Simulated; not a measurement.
# EuZn2As2: how far a computed U hangs on its recipe

Wanted: U for Eu in EuZn2As2 without fitting to experiment, with its cost and its spread between recipes.

Program: an electronic-structure code. Level of theory: functionals named at each step; plane waves, U on orthogonalised atomic orbitals unless named otherwise, collinear spin, no spin–orbit coupling. Results are calculated unless marked as measured.

### Step 1. The structure

Symmetry: P-3m1, No. 164, trigonal system. Conventional cell: a = 4.207 Å, b = 4.207 Å, c = 7.088 Å, α = 90.00°, β = 90.00°, γ = 120.00°. Nearest to Eu lie 6 As at 3.08 Å. Zn has 4 As at 2.53 to 2.59 Å nearest. Nearest to As lie 4 Zn at 2.53 to 2.59 Å and 3 Eu at 3.08 Å. Farther neighbours are not listed.

The cell comes from a database of computed structures, and need not be the one that the compound takes in experiment.

### Step 2. The magnetic state

The response depends on the magnetic state, so a state is chosen first, with a typed U.

2 starts were run under PBE with U = 6.12 eV on Eu f, ortho-atomic projectors; the lowest per atom is taken, and its run is shown. Energies are taken at zero occupation width.

input.yaml reads:

```yaml
crystal:
  lattice:
    - [4.207007071, 0.0, 0.0]
    - [-2.103503536, 3.643374997, 0.0]
    - [0.0, 0.0, 7.087597453]
  atoms:
    - { symbol: Eu, position: [0.0, 0.0, 0.0], spin: 7.0 }
    - { symbol: Zn, position: [0.666666667, 0.333333333, 0.36750673] }
    - { symbol: Zn, position: [0.333333333, 0.666666667, 0.63249327] }
    - { symbol: As, position: [0.666666667, 0.333333333, 0.73305313] }
    - { symbol: As, position: [0.333333333, 0.666666667, 0.26694687] }
magnetization:
  spin_polarized: true
kpoints:
  mp_grid: { grid: [8, 8, 5] }
hamiltonian:
  xc: pbe
  hubbard:
    sites: [{ species: Eu, l: f, u_eff: 6.12 }]
    projectors: ortho-atomic
scf:
  occupations: { method: fermi_dirac, width: 0.1 }
output:
  eigenvalues: true
```

Started as:

```console
> dft run input.yaml --threads 4 --pin off --max-ram 8192MiB --backend cpu --events-out ev --progress --plain --runs-dir out
```

Numbers of over 12 decimals in the logs are rounded to 6 here.

Output:

```text
Engine: dft, aarch64-unknown-linux-gnu
Pseudopotentials: kind: paw
Pseudopotential: Eu, paw, valence charge 17, recommended cutoff 420 eV (normal), Eu.paw
Pseudopotential: Zn, paw, valence charge 12, recommended cutoff 420 eV (normal), Zn.paw
Pseudopotential: As, paw, valence charge 15, recommended cutoff 420 eV (normal), As.paw
Functional definition: PBE
  parameter kappa = 0.804
  parameter beta = 0.066725
  exchange = pbe_x(kappa = kappa, mu = beta*pi^2/3)
  correlation = pbe_c(beta = beta)
Crystal: 5 atoms, lattice volume = 108.637 Å³
Basis set: ecut = 420 eV, 2081 PW (Γ)
Bands: 49, of which v1, the nominal top of the filled ones, is band 36 counted from 1 (35 counted from 0)
Symmetry: 12 space group operations
Space group: P-3m1 (ITA 164), of the structure as read, at distance tolerance 4.8e-5 Å
Magnetic group: BNS 164.85 (UNI 1315), of the structure as read, at distance tolerance 4.8e-5 Å
k-points: 40 of 320
Non-local potential: Eu, projectors of the file, l = 0: 3, l = 1: 2, l = 2: 2, l = 3: 3
Non-local potential: Zn, projectors of the file, l = 0: 2, l = 1: 2, l = 2: 3, l = 3: 1
Non-local potential: As, projectors of the file, l = 0: 2, l = 1: 2, l = 2: 3, l = 3: 1
PAW form: soft (Blöchl's): semilocal exchange-correlation on the pseudo side does not see the compensation charge
PAW one-centre angular grid: Eu, 590 points (default); XC on 64 Gauss nodes
PAW one-centre angular grid: Zn, 590 points (default); XC on 64 Gauss nodes
PAW one-centre angular grid: As, 590 points (default); XC on 64 Gauss nodes
[...]
Magnetization: 6.9939 μB (38.9970 up, 32.0030 down)
Absolute magnetization: 7.1856 μB (∫|ρ↑−ρ↓|, with the PAW one-centre terms)
Spin contamination: 0.0232 ħ² per cell (⟨S²⟩ above its minimum at these occupations)
Per-site moments (μB) at R_I (Å): [(6.897014, 1.270028), (-0.00595798, 1.044172), (-0.00595798, 1.044172), (-0.026395, 1.044172), (-0.026395, 1.044172)]
Free energy (F): -25119.910611 eV
Harris-Foulkes:  -25119.910611 eV  (|F-HF|=3.18e-8)
Internal energy: -25119.904860 eV  (E = F + TS)
E sigma→0 (E₀):  -25119.907735 eV
Entropy (-TS):   -0.005751 eV (-1.150 meV/atom)
Fermi energy:    10.654916 eV
--- Per-component energies (eV) ---
  E_band       = -378.736128
  E_kinetic    = 821.425799
  E_local      = -8780.661793  (includes V_loc(G=0)·N_el)
  E_nonlocal   = 365.584847
  E_hartree    = 4128.903017
  E_xc         = -611.265995
  E_vxc        = -467.112926  (∫ρ·V_xc dr)
  E_hubbard    = 0.181301  (on-site DFT+U / exact-exchange correction)
  E_vhub       = -20.945559  (the Hubbard potential's part of the band-sum identity)
  E_paw        = -13716.724298  (= ΣΔE_a)
  E_vpaw       = -554.835302  (= ΣTr[D̂ρ^β])
  E_aug_tail   = -0.000645  (compensation charges beyond the density's cutoff)
  E_ewald      = -7327.347093
  E_smearing   = -0.005751  (= −TS)
  E_closure    = -0.000000  (closes the sum)
  Σ components = -25119.910611   (vs F -25119.910611, Δ=0.00e0)
--- Band table (eV; the first three rows and the last of 80) ---
  k-point 0 ↑: bands = [... 32 lower, 8.7154, 8.7908, 8.9084, 8.9084, 10.6071, 10.7170, 10.7170, 11.0023, ... 9 higher]
  k-point 1 ↑: bands = [... 32 lower, 8.7162, 8.7908, 9.0495, 9.0495, 9.7109, 10.4628, 10.4628, 10.8097, ... 9 higher]
  k-point 2 ↑: bands = [... 32 lower, 8.7178, 8.7908, 8.9246, 9.3527, 9.3527, 10.0068, 10.0068, 10.7234, ... 9 higher]
  k-point 39 ↓: bands = [... 32 lower, 12.4592, 12.9168, 14.2526, 14.7172, 15.1694, 15.6481, 16.2731, 16.7871, ... 9 higher]
Occupation matrices written to <dir>
[key lines of the parts left out:]
SCF converged after 16 iterations (9 of them in the search for the orbital order of the open f shells)
```

Wall time 17 s (4 threads of Arm Neoverse V2, shared host); peak memory 0.69 GiB.

The column dr2 measures how far the density is from self-consistency, as an energy; F and HF (Harris–Foulkes) agree once it is small.

| start | atoms | final state | energy (meV an atom) |
| --- | --- | --- | --- |
| parallel + | 5 | ferromagnetic | 0.0 |
| compensated q=(0,1/2,0) +− | 10 | antiferromagnetic | 0.7 |

Spin moment in the sphere by atom:

| atom | spin moment in the sphere (μB) |
| --- | --- |
| Eu1 | 6.90 |
| Zn2 | -0.01 |
| Zn3 | -0.01 |
| As4 | -0.03 |
| As5 | -0.03 |

Spin density of the compensated q=(0,1/2,0) +− start:

Spin density in the bc plane at fractional x = 0.333, with atoms of Zn and As within 0.2 Å of it.

Ten even steps from '0' (-3.70 × 1e-2 e/Å³) to '9' (3.65 × 1e-2 e/Å³), each cell a mean:
```
799865554443200134445556
677765554443322234445556
666655554444433344445555
555555554444444444445555
555555555444444444455555
555444445555445555555555
554444455554455555544555
554444455554455555544455
554444445554445555555555
555445555544445555444555
555555555444445544444555
555555554444445444445555
555555444444444445555555
555554445555444455555444
555554454555444445545444
555555555554444444544445
556555555544444444444455
666665555444333334444555
788765554443211234445556
799865554443200134445556
```
Columns run along b (8.4 Å), rows up along c (7.1 Å). Atoms in or near the plane, at fractional coordinates: Zn at (0.33, 0.63), Zn at (0.83, 0.63), As at (0.33, 0.27), As at (0.83, 0.27).

### Step 3. PBE

A run without U, to see what the plain functional makes of this start.

Changes to input.yaml since step 2:

```diff
@@ -6,3 +6,3 @@
   atoms:
-    - { symbol: Eu, position: [0.0, 0.0, 0.0], spin: 7.0 }
+    - { symbol: Eu, position: [0.0, 0.0, 0.0], spin: 7.6 }
     - { symbol: Zn, position: [0.666666667, 0.333333333, 0.36750673] }
@@ -14,8 +14,5 @@
 kpoints:
-  mp_grid: { grid: [8, 8, 5] }
+  mp_grid: { grid: [9, 9, 5] }
 hamiltonian:
   xc: pbe
-  hubbard:
-    sites: [{ species: Eu, l: f, u_eff: 6.12 }]
-    projectors: ortho-atomic
 scf:
```

Output:

```text
Warning: where an SCF of this run starts from atoms to list the orders of its open shells, Eu (site 0, from 0) starts with 6.32 μB on its 4f shell and 0.68 μB on its 5d shell, in the place of the 7.60 μB that the deck gives it: its open shells can hold no more by Hund's first rule. To start from spheres of the given moment, type scf.initial_density.shell_occupations: []
[...]
Crystal: 5 atoms, lattice volume = 108.637 Å³
Basis set: ecut = 420 eV, 2081 PW (Γ)
Bands: 48, of which v1, the nominal top of the filled ones, is band 36 counted from 1 (35 counted from 0)
Symmetry: 12 space group operations
[...]
k-points: 50 of 405
[...]
Starting moments: Σ|m| = 7.6 μB on 1 of 5 sites
[...]
SCF iter   1: F=—  HF=-25120.295979 eV  |F-HF|=—  |Δ(HF+E_count)|=         —  Δρ=3.40e-2 (↑3.40e-2 ↓2.41e-2)  dr2=4.83e0  dr2_m=3.82e-1  M=6.929 μB ∫|m|=7.068 μB  β_m=0.30  ethr=3.10e-3  ⟨swp⟩=6.3  Hψ=19181  notcnv=0
[...]
SCF iter  16: F=-25120.261195 eV  HF=-25120.261195 eV  |F-HF|=4.45e-9  |Δ(HF+E_count)|=   1.24e-8  Δρ=6.37e-7 (↑6.01e-7 ↓6.37e-7)  dr2=3.85e-9  dr2_m=2.35e-11  M=6.954 μB ∫|m|=7.101 μB  ethr=2.01e-11  ⟨swp⟩=8.2  Hψ=18613  notcnv=0
SCF 1 converged in 16 iterations: F = -25120.261195 eV  dr2 = 3.85e-9
[...]
SCF converged after 16 iterations
Magnetization: 6.9542 μB (38.9771 up, 32.0229 down)
Absolute magnetization: 7.1020 μB (∫|ρ↑−ρ↓|, with the PAW one-centre terms)
[...]
Per-site moments (μB) at R_I (Å): [(6.755591, 1.270028), (0.00087992, 1.044172), (0.00087992, 1.044172), (-0.023424, 1.044172), (-0.023424, 1.044172)]
Free energy (F): -25120.261195 eV
[...]
Internal energy: -25120.200429 eV  (E = F + TS)
E sigma→0 (E₀):  -25120.230812 eV
Entropy (-TS):   -0.060766 eV (-12.153 meV/atom)
Fermi energy:    11.057400 eV
[...]
--- Band table (eV; the first three rows and the last of 100) ---
  k-point 0 ↑: bands = [... 32 lower, 10.4077, 10.5736, 10.5736, 10.6453, 10.7859, 11.1611, 11.1619, 11.1619, ... 8 higher]
  k-point 1 ↑: bands = [... 32 lower, 10.3526, 10.5751, 10.5751, 10.6148, 10.6452, 10.9971, 11.0066, 11.0066, ... 8 higher]
  k-point 2 ↑: bands = [... 32 lower, 10.4214, 10.5773, 10.5773, 10.6043, 10.6452, 10.7676, 10.8382, 10.8382, ... 8 higher]
  k-point 49 ↓: bands = [... 32 lower, 12.6551, 12.6551, 14.2982, 14.6541, 14.6541, 14.8603, 15.2233, 15.2233, ... 8 higher]
```

Wall time 12 s (4 threads); peak memory 0.71 GiB.

This step gave:

```yaml
magnetization: 6.954 μB
final_state: ferromagnetic
largest_moment: 6.756 μB
```

### Step 4. PBE, one cell

The cheapest recipe shifts the site in the one cell.

Changes to input.yaml since step 3:

```diff
@@ -14,5 +14,8 @@
 kpoints:
-  mp_grid: { grid: [9, 9, 5] }
+  mp_grid: { grid: [8, 8, 4] }
 hamiltonian:
   xc: pbe
+  hubbard:
+    sites: [{ species: Eu, l: f, u_eff: linear-response }]
+    projectors: ortho-atomic
 scf:
```

Output:

```text
[...]
davidson cushion auto → off  (block headroom 8 ≥ Hubbard manifold empty extent 4; pin scf.eigensolver.cushion to override)
LR-U cycle 1: input U_eff = [0.000] eV
Crystal: 5 atoms, lattice volume = 108.637 Å³
Basis set: ecut = 420 eV, 2081 PW (Γ)
Bands: 48, of which v1, the nominal top of the filled ones, is band 36 counted from 1 (35 counted from 0)
Symmetry: 12 space group operations
[...]
k-points: 35 of 256
[...]
Starting moments: Σ|m| = 7.6 μB on 1 of 5 sites
[...]
SCF iter   6: F=—  HF=-25119.739764 eV  |F-HF|=—  |Δ(HF+E_count)|=   5.98e-1  Δρ=4.60e-3 (↑4.60e-3 ↓3.47e-3)  dr2=2.05e-2  dr2_m=1.25e-2  M=6.944 μB ∫|m|=7.081 μB  β_m=0.30  ethr=5.52e-5  ⟨swp⟩=3.4  Hψ=7817  notcnv=0  defer=1
[...]
spin-set hold released at iteration 6 (site moments contracting): the magnetisation degrees of freedom join the quasi-Newton model from the next iteration; the mixer history was flushed
SCF iter   7: F=—  HF=-25120.009852 eV  |F-HF|=—  |Δ(HF+E_count)|=   2.70e-1  Δρ=4.01e-3 (↑4.01e-3 ↓3.04e-3)  dr2=1.47e-2  dr2_m=1.01e-2  M=6.945 μB ∫|m|=7.083 μB  β_m=0.64  ethr=2.89e-5  ⟨swp⟩=3.0  Hψ=6625  notcnv=0
[...]
SCF iter  23: F=-25120.261142 eV  HF=-25120.261142 eV  |F-HF|=3.64e-12  |Δ(HF+E_count)|=  3.64e-12  Δρ=5.33e-8 (↑5.33e-8 ↓1.35e-8)  dr2=3.05e-12  dr2_m=6.72e-13  M=6.950 μB ∫|m|=7.098 μB  ethr=1.00e-12  ⟨swp⟩=2.0  Hψ=5894  notcnv=0
SCF 1 converged in 23 iterations: F = -25120.261142 eV  dr2 = 3.05e-12
[...]
Starting moments: Σ|m| = 7.6 μB on 1 of 5 sites; this step starts from the density that it was given
[...]
SCF 2 converged in 12 iterations: F = -25120.175882 eV  dr2 = 4.55e-12
LR-U cycle 1: largest |computed − input| of the U and V asked for = 6.5553 eV
LR-U result after 1 cycle(s), on one cell, whose images are shifted too, at d_alpha = 0.0125 eV:
  orbit [0]: n₀ = 6.8214, χ₀ = -0.3738 eV⁻¹, χ = -0.1083 eV⁻¹, U = 6.555 eV (written back: yes)
Signs of the perturbation — each orbit's converged response is one sign's alone; on orbit [0], the minus sign is not solved: the plus sign's trace and free energy read its response alike
[...]
spin-set hold released at iteration 11 (settled: charge residual and site-moment steps within their bounds): the magnetisation degrees of freedom join the quasi-Newton model from the next iteration; the mixer history was flushed
[...]
SCF 3 converged in 20 iterations: F = -25119.898009 eV  dr2 = 4.78e-9
SCF converged after 20 iterations
an eigenvalue changed by more than its tolerance at an iteration that met the thresholds in force, so the SCF went on 1 time: the last check found none over its tolerance
Magnetization: 6.9944 μB (38.9972 up, 32.0028 down)
Absolute magnetization: 7.1872 μB (∫|ρ↑−ρ↓|, with the PAW one-centre terms)
[...]
Per-site moments (μB) at R_I (Å): [(6.900497, 1.270028), (-0.0060747, 1.044172), (-0.0060747, 1.044172), (-0.026383, 1.044172), (-0.026383, 1.044172)]
Free energy (F): -25119.898009 eV
[...]
Internal energy: -25119.892488 eV  (E = F + TS)
E sigma→0 (E₀):  -25119.895249 eV
Entropy (-TS):   -0.005522 eV (-1.104 meV/atom)
Fermi energy:    10.651729 eV
[...]
--- Band table (eV; the first three rows and the last of 70) ---
  k-point 0 ↑: bands = [... 32 lower, 8.5326, 8.6075, 8.9088, 8.9088, 10.6021, 10.7001, 10.7001, 10.9857, ... 8 higher]
  k-point 1 ↑: bands = [... 32 lower, 8.5337, 8.6074, 9.1084, 9.1084, 9.4072, 10.3296, 10.3296, 10.7801, ... 8 higher]
  k-point 2 ↑: bands = [... 32 lower, 8.5350, 8.6075, 8.6744, 9.4467, 9.4467, 9.8572, 9.8572, 10.7107, ... 8 higher]
  k-point 34 ↓: bands = [... 32 lower, 12.3928, 12.8512, 14.1986, 14.7896, 15.4099, 15.5611, 16.3850, 16.6523, ... 8 higher]
Occupation matrices written to <dir>
```

It took 29 s on 4 threads; peak memory 0.77 GiB; 1.8 min of CPU time.

Site by site:

| site | electrons | χ₀ (1/eV) | χ (1/eV) | U (eV) |
| --- | --- | --- | --- | --- |
| Eu1 | 6.821 | -0.3738 | -0.1083 | 6.56 |

For Eu1 the on-site elements alone give 1/χ₀ − 1/χ = 6.56 eV, the inverses of the full matrices 6.56 eV, and the program reports 6.56 eV. The state, moments and gap printed next belong to the closing SCF at this U.

Read from the output:

| Item | Value |
| --- | --- |
| magnetization | 6.994 μB |
| final state | ferromagnetic |
| largest moment | 6.901 μB |

U on Eu is 6.56 eV. All images of the site are shifted together here, so the value is not converged.

### Step 5. PBE, q-mesh 2×2×1

A mesh of wavevectors stands for a supercell in which the shifted site is farther from its images.

Changes to input.yaml since step 4:

```diff
@@ -20,2 +20,3 @@
     projectors: ortho-atomic
+    lr: { qmesh: [2, 2, 1] }
 scf:
```

Output:

```text
[...]
LR-U cycle 1: input U_eff = [0.000] eV
Crystal: 5 atoms, lattice volume = 108.637 Å³
Basis set: ecut = 420 eV, 2081 PW (Γ)
Bands: 48, of which v1, the nominal top of the filled ones, is band 36 counted from 1 (35 counted from 0)
Symmetry: 12 space group operations
[...]
k-points: 35 of 256
[...]
Starting moments: Σ|m| = 7.6 μB on 1 of 5 sites
[...]
SCF iter  23: F=-25120.261142 eV  HF=-25120.261142 eV  |F-HF|=3.64e-12  |Δ(HF+E_count)|=  3.64e-12  Δρ=5.33e-8 (↑5.33e-8 ↓1.35e-8)  dr2=3.05e-12  dr2_m=6.72e-13  M=6.950 μB ∫|m|=7.098 μB  ethr=1.00e-12  ⟨swp⟩=2.0  Hψ=5894  notcnv=0
SCF 1 converged in 23 iterations: F = -25120.261142 eV  dr2 = 3.05e-12
[...]
LR-U reference ψ shed before the perturbed-orbit SCFs — 0.11 GiB of wavefunction and exchange-operator storage released
NSCF: frozen V_eff on 35 k-points
[...]
DFPT response loops at q = (0, -0.5, 0) (fractional): preconditioner auto → Kerker (q_TF=auto, 2.542 Å⁻¹) (partly filled bands, converged f_vac=0.027); β = 1.00, the filter's whole step (`scf.mixing.beta` (0.30) is not read by the response loops under this deck's `scf.mixing.preconditioner`; to damp them name `kerker` or `kerker_dos`, under which they read `scf.mixing.beta`, and type it under 1.00, their step now; both keys bind the ground state too); Broyden in place of MSR1
[...]
LR-U cycle 1: largest |computed − input| of the U and V asked for = 7.2313 eV
LR-U result after 1 cycle(s), on the 2×2×1 q mesh at shift [0, 0, 0]:
[...]
q = [0.0000, 0.0000, 0.0000], weight 0.2500: sites [0] shifted on 35 pairs of k-points with 48 bands, 7 passes, the loops' stops and last bands leave some 5.0e-5 eV⁻¹ in χ
[...]
SCF 2 converged in 20 iterations: F = -25119.879807 eV  dr2 = 4.37e-9
SCF converged after 20 iterations
[...]
Magnetization: 6.9951 μB (38.9975 up, 32.0025 down)
Absolute magnetization: 7.1892 μB (∫|ρ↑−ρ↓|, with the PAW one-centre terms)
[...]
Per-site moments (μB) at R_I (Å): [(6.905343, 1.270028), (-0.00628974, 1.044172), (-0.00628974, 1.044172), (-0.026295, 1.044172), (-0.026295, 1.044172)]
Free energy (F): -25119.879807 eV
[...]
Internal energy: -25119.874498 eV  (E = F + TS)
E sigma→0 (E₀):  -25119.877153 eV
Entropy (-TS):   -0.005309 eV (-1.062 meV/atom)
Fermi energy:    10.644690 eV
[...]
--- Band table (eV; the first three rows and the last of 70) ---
  k-point 0 ↑: bands = [... 32 lower, 8.2447, 8.3187, 8.9094, 8.9094, 10.5950, 10.6777, 10.6777, 10.9634, ... 8 higher]
  k-point 1 ↑: bands = [... 32 lower, 8.2457, 8.3187, 9.0995, 9.0995, 9.3572, 10.3047, 10.3047, 10.7757, ... 8 higher]
  k-point 2 ↑: bands = [... 32 lower, 8.2468, 8.3188, 8.4121, 9.4480, 9.4480, 9.8157, 9.8157, 10.7111, ... 8 higher]
  k-point 34 ↓: bands = [... 32 lower, 12.3951, 12.8536, 14.2032, 14.7961, 15.4201, 15.5657, 16.3907, 16.6632, ... 8 higher]
Occupation matrices written to <dir>
```

The job ended after 98 s (4 threads; peak memory 1.7 GiB).

Site by site:

| site | electrons | χ₀ (1/eV) | χ (1/eV) | U (eV) |
| --- | --- | --- | --- | --- |
| Eu1 | 6.821 | -0.7918 | -0.1167 | 7.23 |

For Eu1 the on-site elements alone give 1/χ₀ − 1/χ = 7.31 eV, the inverses of the full matrices 7.10 eV, and the program reports 7.23 eV, after an interpolation towards a dense mesh that it makes on unshifted meshes and on single cells of several shells. The state, moments and gap printed next belong to the closing SCF at this U.

Read from the output:

- magnetization: 6.995 μB
- final state: ferromagnetic
- largest moment: 6.905 μB

U on Eu is 7.23 eV here against 6.56 eV (+10 %) in the run that differs in the way the response is sampled alone (PBE, one cell), at 3.4 times its CPU time. Only one of the two values carries the program's interpolation, which is part of the difference.

### Step 6. PBE, one cell

This input is changed on purpose, to see how the response run answers a poor choice.

Changes to input.yaml since step 5:

```diff
@@ -14,3 +14,3 @@
 kpoints:
-  mp_grid: { grid: [8, 8, 4] }
+  mp_grid: { grid: [11, 11, 6] }
 hamiltonian:
@@ -20,5 +20,6 @@
     projectors: ortho-atomic
-    lr: { qmesh: [2, 2, 1] }
+    lr: { d_alpha: 2.0 }
 scf:
   occupations: { method: fermi_dirac, width: 0.1 }
+  max_iter: 100
 output:
```

Output:

```text
[...]
LR-U cycle 1: input U_eff = [0.000] eV
Crystal: 5 atoms, lattice volume = 108.637 Å³
Basis set: ecut = 420 eV, 2081 PW (Γ)
Bands: 48, of which v1, the nominal top of the filled ones, is band 36 counted from 1 (35 counted from 0)
Symmetry: 12 space group operations
[...]
k-points: 84 of 726
[...]
Starting moments: Σ|m| = 7.6 μB on 1 of 5 sites
[...]
k-point 1 ↑: bands = [... 32 lower, 8.3646, 8.4385, 8.9987, 8.9987, 9.8555, 10.4991, 10.4991, 10.8170, ... 8 higher]
  k-point 2 ↑: bands = [... 32 lower, 8.3657, 8.4385, 8.9484, 9.2317, 9.2317, 10.1111, 10.1111, 10.7420, ... 8 higher]
  k-point 83 ↓: bands = [... 32 lower, 12.4921, 12.8016, 14.4943, 14.8946, 15.3637, 15.4786, 16.4697, 16.5644, ... 8 higher]
Occupation matrices written to <dir>
[key lines of the parts left out:]
SCF converged after 17 iterations
Magnetization: 6.9966 μB (38.9983 up, 32.0017 down)
Free energy (F): -25119.890642 eV
Fermi energy:    10.667773 eV
```

Elapsed: 3.1 min, on 4 threads; peak memory 1.2 GiB.

The SCF loop closed, but a setting was changed on purpose, so the numbers serve as a test and not as the result.

The fault put into the input: a perturbation far outside the linear range.

It printed U = 6.96 eV for Eu, from a second pass in which the program cut the shift to 0.5 eV.

[end of part 1 of 2]

[Logs and program files are shortened in this print: banners, set-up blocks, solver, clock and traceback lines can be left out without a mark of their own.]

[Logs are printed without paths, hosts, clocks, repeated set-up lines and the standing remarks that a program may print on its own settings, such as how far it seeks lower states.]

[Hosts, paths, dates, database ids (printed as entryN), source tags and the programs' standing remarks are cut or masked in the printed files.]

[Where a cell is said to come from a database of computed structures, the database is the Materials Project.]
